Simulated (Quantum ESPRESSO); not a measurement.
**Collinear magnetic orders of PRu with Quantum ESPRESSO**

Does PRu prefer parallel or opposed moments?

Main program and level: Quantum ESPRESSO 7.5; PBEsol; plane waves with GBRV 1.5 PBEsol potentials, no spin-orbit coupling.

**1. The starting structure**

It takes space group Pnma (No. 62, orthorhombic). The conventional cell has a = 5.533 Å, b = 3.185 Å, c = 6.131 Å, α = 90.00°, β = 90.00°, γ = 90.00°. Nearest to P lie 6 Ru at 2.33 to 2.55 Å. Nearest to Ru lie 6 P at 2.33 to 2.55 Å. Farther neighbours are not listed.

As a file:

```cif
data_structure
_symmetry_space_group_name_H-M 'P 1'
_symmetry_Int_Tables_number 1
_cell_length_a 5.5334
_cell_length_b 3.1849
_cell_length_c 6.1313
_cell_angle_alpha 90.000
_cell_angle_beta 90.000
_cell_angle_gamma 90.000
_cell_volume 108.05
loop_
_atom_site_label
_atom_site_type_symbol
_atom_site_fract_x
_atom_site_fract_y
_atom_site_fract_z
_atom_site_occupancy
P1 P 0.68971 0.25000 0.06586 1
P2 P 0.31029 0.75000 0.93414 1
P3 P 0.18971 0.25000 0.43414 1
P4 P 0.81029 0.75000 0.56586 1
Ru5 Ru 0.48606 0.25000 0.70712 1
Ru6 Ru 0.51394 0.75000 0.29288 1
Ru7 Ru 0.98606 0.25000 0.79288 1
Ru8 Ru 0.01394 0.75000 0.20712 1
```

The cell comes from Materials Project 2023-11-01, a database of computed structures, and need not be the stable phase.

**2. Run 1, typed as ferro ++++**

The signs are those of the starting moments on the seeded atoms, the atoms that are given a moment.

Input file pw.in:

```
&CONTROL
  calculation = 'scf'
  prefix = 'pwscf'
  outdir = './tmp'
  pseudo_dir = './pseudo'
  disk_io = 'nowf'
/
&SYSTEM
  ibrav = 0
  celldm(1) = 8
  nat = 8
  ntyp = 2
  ecutwfc = 40
  ecutrho = 280
  nbnd = 58
  occupations = 'smearing'
  smearing = 'fd'
  degauss = 0.00734986
  nspin = 2
  starting_magnetization(1) = 0
  starting_magnetization(2) = 0.0938
/
&ELECTRONS
  conv_thr = 1.6d-08
  electron_maxstep = 150
  mixing_beta = 0.3
/
ATOMIC_SPECIES
P      30.9738 p_pbesol_v1.5.uspp.F.UPF
Ru    101.0700 ru_pbesol_v1.2.uspp.F.UPF
CELL_PARAMETERS alat
   1.3070732433512    0.0000000000000    0.0000000000000
   0.0000000000000    0.7523317058016    0.0000000000000
   0.0000000000000    0.0000000000000    1.4483009333578
ATOMIC_POSITIONS crystal
P       0.6897115700    0.2500000000    0.0658552800
P       0.3102884300    0.7500000000    0.9341447200
P       0.1897115700    0.2500000000    0.4341447200
P       0.8102884300    0.7500000000    0.5658552800
Ru      0.4860591900    0.2500000000    0.7071238800
Ru      0.5139408100    0.7500000000    0.2928761200
Ru      0.9860591900    0.2500000000    0.7928761200
Ru      0.0139408100    0.7500000000    0.2071238800
K_POINTS automatic
6 8 4 0 0 0
```

Command:

```sh
$ OMP_NUM_THREADS=1 mpirun -n 4 pw.x -nk 4 -in pw.in > pw.out
```

Log:

```text
Program PWSCF v.7.5 starts

     Message from routine setup:
     using ibrav=0 with symmetry is DISCOURAGED, use correct ibrav instead

     K-points division:     npool     =       4
     Subspace diagonalization in iterative solution of the eigenvalue problem:

     G-vector sticks info
     --------------------
     sticks:   dense  smooth     PW     G-vecs:    dense   smooth      PW
     Sum        1399     799    247                57675    24917    4227

     Using Slab Decomposition

     bravais-lattice index     =            0
     lattice parameter (alat)  =       8.0000  a.u.
     unit-cell volume          =     729.1856 (a.u.)^3
     number of atoms/cell      =            8
     number of atomic types    =            2
     number of electrons       =        84.00
     number of Kohn-Sham states=           58
     kinetic-energy cutoff     =      40.0000  Ry
     charge density cutoff     =     280.0000  Ry
     scf convergence threshold =      1.6E-08
     mixing beta               =       0.3000
     number of iterations used =            8  plain     mixing
     Exchange-correlation= SLA  PW   PSX  PSC
                           (   1   4  10   8   0   0   0)

     celldm(1)=   8.000000  celldm(2)=   0.000000  celldm(3)=   0.000000
     celldm(4)=   0.000000  celldm(5)=   0.000000  celldm(6)=   0.000000

     crystal axes: (cart. coord. in units of alat)
               a(1) = (   1.307073   0.000000   0.000000 )
               a(2) = (   0.000000   0.752332   0.000000 )
               a(3) = (   0.000000   0.000000   1.448301 )

     reciprocal axes: (cart. coord. in units 2 pi/alat)
               b(1) = (  0.765068  0.000000  0.000000 )
               b(2) = (  0.000000  1.329201  0.000000 )
               b(3) = (  0.000000  0.000000  0.690464 )

     PseudoPot. # 1 for P  read from file:
     p_pbesol_v1.5.uspp.F.UPF
     Pseudo is Ultrasoft + core correction, Zval =  5.0
     Generated by new atomic code, or converted to UPF format
     Using radial grid of  903 points,  6 beta functions with:
                l(1) =   0
                l(2) =   0
                l(3) =   1
                l(4) =   1
                l(5) =   2
                l(6) =   2
     Q(r) pseudized with  8 coefficients,  rinner =    1.300   1.300   1.300
                                                       1.300   1.300

     PseudoPot. # 2 for Ru read from file:
     ru_pbesol_v1.2.uspp.F.UPF
     Pseudo is Ultrasoft + core correction, Zval = 16.0
     Generated by new atomic code, or converted to UPF format
     Using radial grid of  967 points,  6 beta functions with:
                l(1) =   0
                l(2) =   0
                l(3) =   1
                l(4) =   1
                l(5) =   2
                l(6) =   2
     Q(r) pseudized with  8 coefficients,  rinner =    1.300   1.300   1.300
                                                       1.300   1.300

     atomic species   valence    mass     pseudopotential
     P                 5.00    30.97380     P ( 1.00)
     Ru               16.00   101.07000     Ru( 1.00)

     Starting magnetic structure
     atomic species   magnetization
     P               0.000
     Ru              0.094

      8 Sym. Ops., with inversion, found ( 6 have fractional translation)

   Cartesian axes

     site n.     atom                  positions (alat units)
         1        P      tau(   1) = (   0.9015035   0.1880829   0.0953783  )
         2        P      tau(   2) = (   0.4055697   0.5642488   1.3529227  )
         3        P      tau(   3) = (   0.2479669   0.1880829   0.6287722  )
         4        P      tau(   4) = (   1.0591063   0.5642488   0.8195287  )
         5        Ru     tau(   5) = (   0.6353150   0.1880829   1.0241282  )
         6        Ru     tau(   6) = (   0.6717583   0.5642488   0.4241728  )
         7        Ru     tau(   7) = (   1.2888516   0.1880829   1.1483232  )
         8        Ru     tau(   8) = (   0.0182217   0.5642488   0.2999777  )

     number of k points=    60  Fermi-Dirac smearing, width (Ry)=  0.0073
                       cart. coord. in units 2pi/alat
        k(    1) = (   0.0000000   0.0000000   0.0000000), wk =   0.0052083
        k(    2) = (   0.0000000   0.0000000   0.1726161), wk =   0.0104167
        k(    3) = (   0.0000000   0.0000000  -0.3452321), wk =   0.0052083
        k(    4) = (   0.0000000   0.1661501   0.0000000), wk =   0.0104167
        k(    5) = (   0.0000000   0.1661501   0.1726161), wk =   0.0208333
        [... 55 further k-points ...]

     Dense  grid:    57675 G-vectors     FFT dimensions: (  60,  36,  64)

     Smooth grid:    24917 G-vectors     FFT dimensions: (  48,  30,  48)

     Generating pointlists ...
     new r_m :   0.2268 (alat units)  1.8147 (a.u.) for type    1
     new r_m :   0.2268 (alat units)  1.8147 (a.u.) for type    2

     Initial potential from superposition of free atoms

     starting charge      79.9993, renormalised to      84.0000

     negative rho (up, down):  1.613E-01 1.335E-01
     Starting wfcs are   68 randomized atomic wfcs

     Self-consistent Calculation

     iteration #  1     ecut=    40.00 Ry     beta= 0.30
     Davidson diagonalization with overlap
     ethr =  1.00E-02,  avg # of iterations =  4.9

     negative rho (up, down):  1.565E-01 1.380E-01

     total energy              =    -837.80950590 Ry
     estimated scf accuracy    <       6.73132010 Ry

     total magnetization       =     1.73 Bohr mag/cell
     absolute magnetization    =     2.09 Bohr mag/cell

     iteration #  2     ecut=    40.00 Ry     beta= 0.30
     Davidson diagonalization with overlap
     ethr =  8.01E-03,  avg # of iterations =  2.0

     negative rho (up, down):  1.533E-01 1.399E-01

     total energy              =    -839.20034031 Ry
     estimated scf accuracy    <       0.72833911 Ry

     total magnetization       =     1.12 Bohr mag/cell
     absolute magnetization    =     1.68 Bohr mag/cell

     iteration #  3     ecut=    40.00 Ry     beta= 0.30
     Davidson diagonalization with overlap
     ethr =  8.67E-04,  avg # of iterations =  1.2

     negative rho (up, down):  1.485E-01 1.441E-01

     total energy              =    -839.25872131 Ry
     estimated scf accuracy    <       0.10906787 Ry

     total magnetization       =     1.10 Bohr mag/cell
     absolute magnetization    =     1.59 Bohr mag/cell

     [... further iterations left out ...]

     iteration # 11     ecut=    40.00 Ry     beta= 0.30
     Davidson diagonalization with overlap
     ethr =  1.32E-08,  avg # of iterations =  3.5

     negative rho (up, down):  1.460E-01 1.459E-01

     total energy              =    -839.28167392 Ry
     estimated scf accuracy    <       0.00001250 Ry

     total magnetization       =     0.05 Bohr mag/cell
     absolute magnetization    =     0.06 Bohr mag/cell

     iteration # 12     ecut=    40.00 Ry     beta= 0.30
     Davidson diagonalization with overlap
     ethr =  1.32E-08,  avg # of iterations =  2.2

     negative rho (up, down):  1.460E-01 1.459E-01

     total energy              =    -839.28170247 Ry
     estimated scf accuracy    <       0.00000015 Ry

     total magnetization       =     0.00 Bohr mag/cell
     absolute magnetization    =     0.01 Bohr mag/cell

     iteration # 13     ecut=    40.00 Ry     beta= 0.30
     Davidson diagonalization with overlap
     ethr =  1.76E-10,  avg # of iterations =  7.3

     negative rho (up, down):  1.460E-01 1.459E-01

     total energy              =    -839.28170305 Ry
     estimated scf accuracy    <       0.00000002 Ry

     total magnetization       =    -0.00 Bohr mag/cell
     absolute magnetization    =     0.00 Bohr mag/cell

     iteration # 14     ecut=    40.00 Ry     beta= 0.30
     Davidson diagonalization with overlap
     ethr =  2.83E-11,  avg # of iterations =  3.5

     negative rho (up, down):  1.460E-01 1.460E-01

     Magnetic moment per site  (integrated on atomic sphere of radius R)
     atom   1 (R=0.227)  charge=  2.8014  magn=  0.0000
     atom   2 (R=0.227)  charge=  2.8014  magn=  0.0000
     atom   3 (R=0.227)  charge=  2.8014  magn=  0.0000
     atom   4 (R=0.227)  charge=  2.8014  magn=  0.0000
     atom   5 (R=0.227)  charge= 12.9557  magn= -0.0002
     atom   6 (R=0.227)  charge= 12.9557  magn= -0.0002
     atom   7 (R=0.227)  charge= 12.9557  magn= -0.0002
     atom   8 (R=0.227)  charge= 12.9557  magn= -0.0002

     End of self-consistent calculation

     Number of k-points >= 100: set verbosity='high' to print the bands.

     the Fermi energy is    17.9387 ev

!    total energy              =    -839.28170307 Ry
     estimated scf accuracy    <          3.8E-09 Ry
     smearing contrib. (-TS)   =      -0.01033204 Ry
     internal energy E=F+TS    =    -839.27137103 Ry

     The total energy is F=E-TS. E is the sum of the following terms:
     one-electron contribution =    -239.77916516 Ry
     hartree contribution      =     171.27407902 Ry
     xc contribution           =    -127.49731615 Ry
     ewald contribution        =    -643.26896874 Ry

     total magnetization       =    -0.00 Bohr mag/cell
     absolute magnetization    =     0.00 Bohr mag/cell

     convergence has been achieved in  14 iterations

=------------------------------------------------------------------------------=
   JOB DONE.
=------------------------------------------------------------------------------=
```

Wall time 3.3 min (4 MPI ranks of Arm Neoverse V1, shared host); peak memory 0.86 GiB.

Spin moment in the atom's sphere by atom:

```csv
atom,spin moment in the atom's sphere (μB)
P1,0.0000
P2,0.0000
P3,0.0000
P4,0.0000
Ru5,-0.0002
Ru6,-0.0002
Ru7,-0.0002
Ru8,-0.0002
```

Read from the output:

| Property | Result |
| --- | --- |
| smearing term TS | 0.1406 eV |
| magnetization | 0 μB |
| absolute magnetization | 0 μB |
| final state | non-magnetic |

(Part 1 of 2 ends here.)

[Logs and program files are shortened in this print: banners, set-up blocks, solver, clock and traceback lines can be left out without a mark of their own.]

[Logs are printed without paths, hosts, clocks, repeated set-up lines and the standing remarks that a program may print on its own settings, such as how far it seeks lower states.]

[Hosts, paths, dates, database ids (printed as entryN), source tags and the programs' standing remarks are cut or masked in the printed files.]

[Where a cell is said to come from a database of computed structures, the database is the Materials Project.]
